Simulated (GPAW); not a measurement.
## A GW run on SnS2 (Berndtite-2T) in GPAW, with inputs changed

What do changed inputs do to GW on SnS2 (Berndtite-2T)?

Program: GPAW 26.7.0. Level of theory: PBE and many-body steps on it, plane waves. Results are calculated unless marked as measured.

The database entry behind the starting cell differs from later determinations by our own check (c about 0.5 % short), so it need not match the best structure at ambient conditions.

## Step 1: The structure

It takes space group P-3m1 (No. 164, trigonal). The conventional cell has a = 3.639 Å, b = 3.639 Å, c = 5.868 Å, α = 90.00°, β = 90.00°, γ = 120.00°. Nearest to Sn lie 6 S at 2.56 Å. Nearest to S lie 3 Sn at 2.56 Å. Farther neighbours and most contacts between anions are not listed.

Coordinates:

```cif
data_structure
_symmetry_space_group_name_H-M 'P 1'
_symmetry_Int_Tables_number 1
_cell_length_a 3.6390
_cell_length_b 3.6390
_cell_length_c 5.8680
_cell_angle_alpha 90.000
_cell_angle_beta 90.000
_cell_angle_gamma 120.000
_cell_volume 67.30
loop_
_atom_site_label
_atom_site_type_symbol
_atom_site_fract_x
_atom_site_fract_y
_atom_site_fract_z
_atom_site_occupancy
Sn1 Sn 0.00000 0.00000 0.00000 1
S2 S 0.33333 0.66667 0.25000 1
S3 S 0.66667 0.33333 0.75000 1
```

The cell and positions come from the Crystallography Open Database and are kept as given unless a step says otherwise.

## Step 2: Base

This step: GPAW 26.7.0; G0W0 on PBE, plane waves, PAW.

G0W0 replaces the xc potential by the self-energy, built once from these orbitals. Only a window of levels is corrected, while the sums run over the empty bands that the input names.

File run.py:

```python
import json
import numpy as np
from gpaw.mpi import world
from gpaw.response.g0w0 import G0W0

gw = G0W0('full.gpw',
    filename='gw',
    kpts=[0, 3],
    bands=(11, 15),
    ecut=100,
    nbands=152,
    integrate_gamma='WS',
    ppa=True)
gw.calculate()
res = {mode: {k: v for k, v in r.items() if k != 'sigma_eskwn'}
       for mode, r in gw.all_results.items()}

if world.rank == 0:
    with open('result.json', 'w') as f:
        json.dump(res, f, default=lambda x: x.tolist())
```

Launch:

```bash
$ mpirun -n 4 gpaw python run.py
```

Numbers of over 12 decimals in the logs are rounded to 6 here.

The program printed:

```text
Using integrator: PointIntegrator
FrequencyGridDescriptor(from 0.000+0.000j to 0.000+27.211j eV, 2 points)
Nonperiodic BCs:  [False False False]
Using integrator: PointIntegrator
FrequencyGridDescriptor(from 0.000+0.000j to 0.000+27.211j eV, 2 points)
Nonperiodic BCs:  [False False False]
  ___  _ _ _
 |   || | | |
 | | || | | |
 |__ ||_____|
 |___|

BZ k-points: Symmetries present (total): 12

  [... matrices ...]
18 k-points: 3 x 3 x 2 Monkhorst-Pack grid + [0.000000,0.000000,1/4]
6 k-points in the irreducible part of the Brillouin zone
       k-points in crystal coordinates                weights
   0:     0.00000000    0.00000000    0.00000000          1/18
   1:     0.00000000    0.00000000    0.50000000          1/18
   2:     0.33333333    0.00000000    0.00000000          6/18
   3:     0.33333333    0.00000000    0.50000000          6/18
   4:     0.33333333    0.33333333    0.00000000          2/18
   5:     0.33333333    0.33333333    0.50000000          2/18

Distributing spins, k-points and bands (1 x 2 x 4) over 4 processes
Number of blocks: 1

Quasi particle states:
k-points (IBZ indices): [0, 3]
Band range: (11, 15)
  [... matrices ...]
Computational parameters:
Plane wave cut-off: 100 eV
Number of bands: 152
Coulomb cutoff: None
Broadening: 0.1 eV

fxc modes: GW
Kernel: RPA
Using Godby-Needs plasmon-pole approximation:
  Fitting energy: i*E0, E0 = 1.000 Hartree
Summing all q:

Calculating screened Coulomb potential
No Coulomb truncation
FrequencyGridDescriptor(from 0.000+0.000j to 0.000+27.211j eV, 2 points)
Removing empty qpoint cache files...

Calculating chi0 body with:
    Ground state adapter containing:
    Number of spins: 1
    Number of kpoints: 18
    Number of irreducible kpoints: 6
    Number of completely occupied states: 13
    Number of partially occupied states: 13
    Occupied states memory: 1.928101 M / cpu

    Linear response parametrization:
    q_c: [0.0, 0.0, 0.0]
    Number of frequency points: 2
    Planewave cutoff: 100.0
    Number of bands: 152
    Number of planewaves: 147
    Broadening (eta): 1e-06
    comm.size: 4
    kncomm.size: 4
    blockcomm.size: 1

    Memory estimate of potentially large arrays:
        chi0_wGG: 0.659454 M / cpu
Integrating chi0 body.

Symmetries of q_c:
    Direct symmetries (Uq -> q): 12
    Indirect symmetries (TUq -> q): 0
In total 12 allowed symmetries.

  [... matrices ...]
6 groups of equivalent kpoints. 66.666667% reduction.

Integral kind: response function
Integrating chi0 head and wings.

Symmetries of q_c:
    Direct symmetries (Uq -> q): 12
    Indirect symmetries (TUq -> q): 0
In total 12 allowed symmetries.

  [... matrices ...]
6 groups of equivalent kpoints. 66.666667% reduction.

Integral kind: response function wings

Calculating chi0 body with:
    Ground state adapter containing:
    Number of spins: 1
    Number of kpoints: 18
    Number of irreducible kpoints: 6
    Number of completely occupied states: 13
    Number of partially occupied states: 13
    Occupied states memory: 1.928101 M / cpu

[... the further q-points ...]

Results:
f:      Occupation numbers
eps:     KS-eigenvalues [eV]
vxc:     KS vxc [eV]
exx:     Exact exchange [eV]
sigma:   Self-energies [eV]
dsigma:  Self-energy derivatives
Z:       Renormalization factors
qp:      QP-energies [eV]

k-point 0 (0): (0.000, 0.000, 0.000)                GW
band       f     eps     vxc     exx   sigma  dsigma       Z      qp
                                                                   GW
  11   1.000   4.410 -15.939 -18.640   2.154  -0.300   0.769   3.988
  12   1.000   4.786 -15.788 -18.433   2.111  -0.300   0.769   4.376
  13   0.000   6.766 -15.586 -11.347  -3.543  -0.252   0.799   7.322
  14   0.000   8.428 -12.204  -7.506  -4.222  -0.234   0.810   8.815

k-point 1 (3): (0.333, 0.000, 0.500)                GW
band       f     eps     vxc     exx   sigma  dsigma       Z      qp
                                                                   GW
  11   1.000   3.721 -14.655 -17.641   2.300  -0.301   0.769   3.193
  12   1.000   4.253 -15.561 -18.327   2.173  -0.297   0.771   3.796
  13   0.000   6.705 -14.741 -10.794  -3.301  -0.260   0.794   7.218
  14   0.000   9.756 -12.361  -7.582  -4.298  -0.240   0.806  10.143
```

The job ended after 16 s (4 MPI ranks of Arm Neoverse V1, shared host; peak memory 1.1 GiB; 63 s of CPU time).

This step gave:

```yaml
g0w0_gap_on_the_points_computed: 2.842 eV
least_direct_g0w0_gap_on_the_computed_points: 2.946 eV
z_at_the_valence_top: 0.7690
z_at_the_conduction_bottom: 0.7936
starting_gap_on_the_mesh: 1.919 eV
k_of_the_valence_top: 0, 0, 0
k_of_the_conduction_bottom: 0.3333, 0, 0.5
```

The gap on the mesh goes from 1.92 eV to 2.84 eV, a correction of +0.92 eV.

## Step 3: Fit frequency of the plasmon pole

run.py, as its differences from that of step 2:

```diff
@@ -12,3 +12,4 @@
     integrate_gamma='WS',
-    ppa=True)
+    ppa=True,
+    E0=5.0)
 gw.calculate()
```

Launch:

```bash
$ mpirun -n 4 gpaw python run.py
```

The program printed:

```text
Using integrator: PointIntegrator
FrequencyGridDescriptor(from 0.000+0.000j to 0.000+5.000j eV, 2 points)
Nonperiodic BCs:  [False False False]
Using integrator: PointIntegrator
FrequencyGridDescriptor(from 0.000+0.000j to 0.000+5.000j eV, 2 points)
Nonperiodic BCs:  [False False False]
  ___  _ _ _
 |   || | | |
 | | || | | |
 |__ ||_____|
 |___|

BZ k-points: Symmetries present (total): 12

  [... matrices ...]
18 k-points: 3 x 3 x 2 Monkhorst-Pack grid + [0.000000,0.000000,1/4]
6 k-points in the irreducible part of the Brillouin zone
       k-points in crystal coordinates                weights
   0:     0.00000000    0.00000000    0.00000000          1/18
   1:     0.00000000    0.00000000    0.50000000          1/18
   2:     0.33333333    0.00000000    0.00000000          6/18
   3:     0.33333333    0.00000000    0.50000000          6/18
   4:     0.33333333    0.33333333    0.00000000          2/18
   5:     0.33333333    0.33333333    0.50000000          2/18

Distributing spins, k-points and bands (1 x 2 x 4) over 4 processes
Number of blocks: 1

Quasi particle states:
k-points (IBZ indices): [0, 3]
Band range: (11, 15)
  [... matrices ...]
Computational parameters:
Plane wave cut-off: 100 eV
Number of bands: 152
Coulomb cutoff: None
Broadening: 0.1 eV

fxc modes: GW
Kernel: RPA
Using Godby-Needs plasmon-pole approximation:
  Fitting energy: i*E0, E0 = 0.184 Hartree
Summing all q:

Calculating screened Coulomb potential
No Coulomb truncation
FrequencyGridDescriptor(from 0.000+0.000j to 0.000+5.000j eV, 2 points)
Removing empty qpoint cache files...

Calculating chi0 body with:
    Ground state adapter containing:
    Number of spins: 1
    Number of kpoints: 18
    Number of irreducible kpoints: 6
    Number of completely occupied states: 13
[...]
q_c: [0.0, 0.0, 0.0]
    Number of frequency points: 2
    Planewave cutoff: 100.0
    Number of bands: 152
    Number of planewaves: 147
    Broadening (eta): 1e-06
    comm.size: 4
    kncomm.size: 4
    blockcomm.size: 1

    Memory estimate of potentially large arrays:
        chi0_wGG: 0.659454 M / cpu
Integrating chi0 body.

Symmetries of q_c:
    Direct symmetries (Uq -> q): 12
    Indirect symmetries (TUq -> q): 0
In total 12 allowed symmetries.

  [... matrices ...]
6 groups of equivalent kpoints. 66.666667% reduction.

Integral kind: response function
Integrating chi0 head and wings.

Symmetries of q_c:
    Direct symmetries (Uq -> q): 12
    Indirect symmetries (TUq -> q): 0
In total 12 allowed symmetries.

  [... matrices ...]
6 groups of equivalent kpoints. 66.666667% reduction.

Integral kind: response function wings

Calculating chi0 body with:
    Ground state adapter containing:
    Number of spins: 1
    Number of kpoints: 18
    Number of irreducible kpoints: 6
    Number of completely occupied states: 13
    Number of partially occupied states: 13
    Occupied states memory: 1.928101 M / cpu

[... the further q-points ...]

Results:
f:      Occupation numbers
eps:     KS-eigenvalues [eV]
vxc:     KS vxc [eV]
exx:     Exact exchange [eV]
sigma:   Self-energies [eV]
dsigma:  Self-energy derivatives
Z:       Renormalization factors
qp:      QP-energies [eV]

k-point 0 (0): (0.000, 0.000, 0.000)                GW
band       f     eps     vxc     exx   sigma  dsigma       Z      qp
                                                                   GW
  11   1.000   4.410 -15.939 -18.640   2.436  -0.383   0.723   4.218
  12   1.000   4.786 -15.788 -18.433   2.399  -0.379   0.725   4.608
  13   0.000   6.766 -15.586 -11.347  -3.248  -0.315   0.761   7.520
[...]
k-point 1 (3): (0.333, 0.000, 0.500)                GW
band       f     eps     vxc     exx   sigma  dsigma       Z      qp
                                                                   GW
[...]
13   0.000   6.705 -14.741 -10.794  -3.005  -0.324   0.755   7.416
  14   0.000   9.756 -12.361  -7.582  -4.037  -0.310   0.763  10.322
```

Elapsed: 15 s, on 4 MPI ranks; peak memory 1.1 GiB.

This step gave:

| Item | Value |
| --- | --- |
| G0W0 gap on the points computed | 2.808 eV |
| least direct G0W0 gap on the computed points | 2.912 eV |
| Z at the valence top | 0.7251 |
| Z at the conduction bottom | 0.7552 |
| starting gap on the mesh | 1.919 eV |
| k of the valence top | 0, 0, 0 |
| k of the conduction bottom | 0.3333, 0, 0.5 |

Against G0W0 in GPAW (3×3×2 mesh, 152 bands, screening to 100 eV, Godby-Needs plasmon pole), the gap moves by −0.034 eV.

## Step 4: Treatment of q = 0

run.py, as its differences from that of step 3:

```diff
@@ -11,5 +11,4 @@
     nbands=152,
-    integrate_gamma='WS',
-    ppa=True,
-    E0=5.0)
+    integrate_gamma='1BZ',
+    ppa=True)
 gw.calculate()
```

Launch:

```bash
$ mpirun -n 4 gpaw python run.py
```

The program printed:

```text
Using integrator: PointIntegrator
FrequencyGridDescriptor(from 0.000+0.000j to 0.000+27.211j eV, 2 points)
Nonperiodic BCs:  [False False False]
Using integrator: PointIntegrator
FrequencyGridDescriptor(from 0.000+0.000j to 0.000+27.211j eV, 2 points)
Nonperiodic BCs:  [False False False]
  ___  _ _ _
 |   || | | |
 | | || | | |
 |__ ||_____|
 |___|

BZ k-points: Symmetries present (total): 12

  [... matrices ...]
18 k-points: 3 x 3 x 2 Monkhorst-Pack grid + [0.000000,0.000000,1/4]
6 k-points in the irreducible part of the Brillouin zone
[...]
GW
  11   1.000   4.410 -15.939 -18.640   2.193  -0.303   0.767   4.019
  12   1.000   4.786 -15.788 -18.433   2.118  -0.303   0.768   4.382
  13   0.000   6.766 -15.586 -11.347  -3.601  -0.255   0.797   7.274
[...]
k-point 1 (3): (0.333, 0.000, 0.500)                GW
band       f     eps     vxc     exx   sigma  dsigma       Z      qp
                                                                   GW
[...]
13   0.000   6.705 -14.741 -10.794  -3.318  -0.263   0.792   7.203
  14   0.000   9.756 -12.361  -7.582  -4.353  -0.243   0.805  10.099
```

It took 2.4 min on 4 MPI ranks; peak memory 1.2 GiB.

Numbers from this step:

```yaml
g0w0_gap_on_the_points_computed: 2.821 eV
least_direct_g0w0_gap_on_the_computed_points: 2.893 eV
starting_gap_on_the_mesh: 1.919 eV
k_of_the_valence_top: 0, 0, 0
k_of_the_conduction_bottom: 0.3333, 0, 0.5
```

Against G0W0 in GPAW (3×3×2 mesh, 152 bands, screening to 100 eV, Godby-Needs plasmon pole), the gap moves by −0.021 eV.

(Part 1 of 2 ends here.)

[Paths, hosts, dates, memory and timing lines, banners, echoed tables and standing remarks are left out of the program output.]

[Logs are printed without paths, hosts, clocks, repeated set-up lines and the standing remarks that a program may print on its own settings, such as how far it seeks lower states.]

[Runs of the session that timed out or met a known fault of the program may be left out.]

[Hosts, paths, dates, database ids (printed as entryN), source tags and the programs' standing remarks are cut or masked in the printed files.]
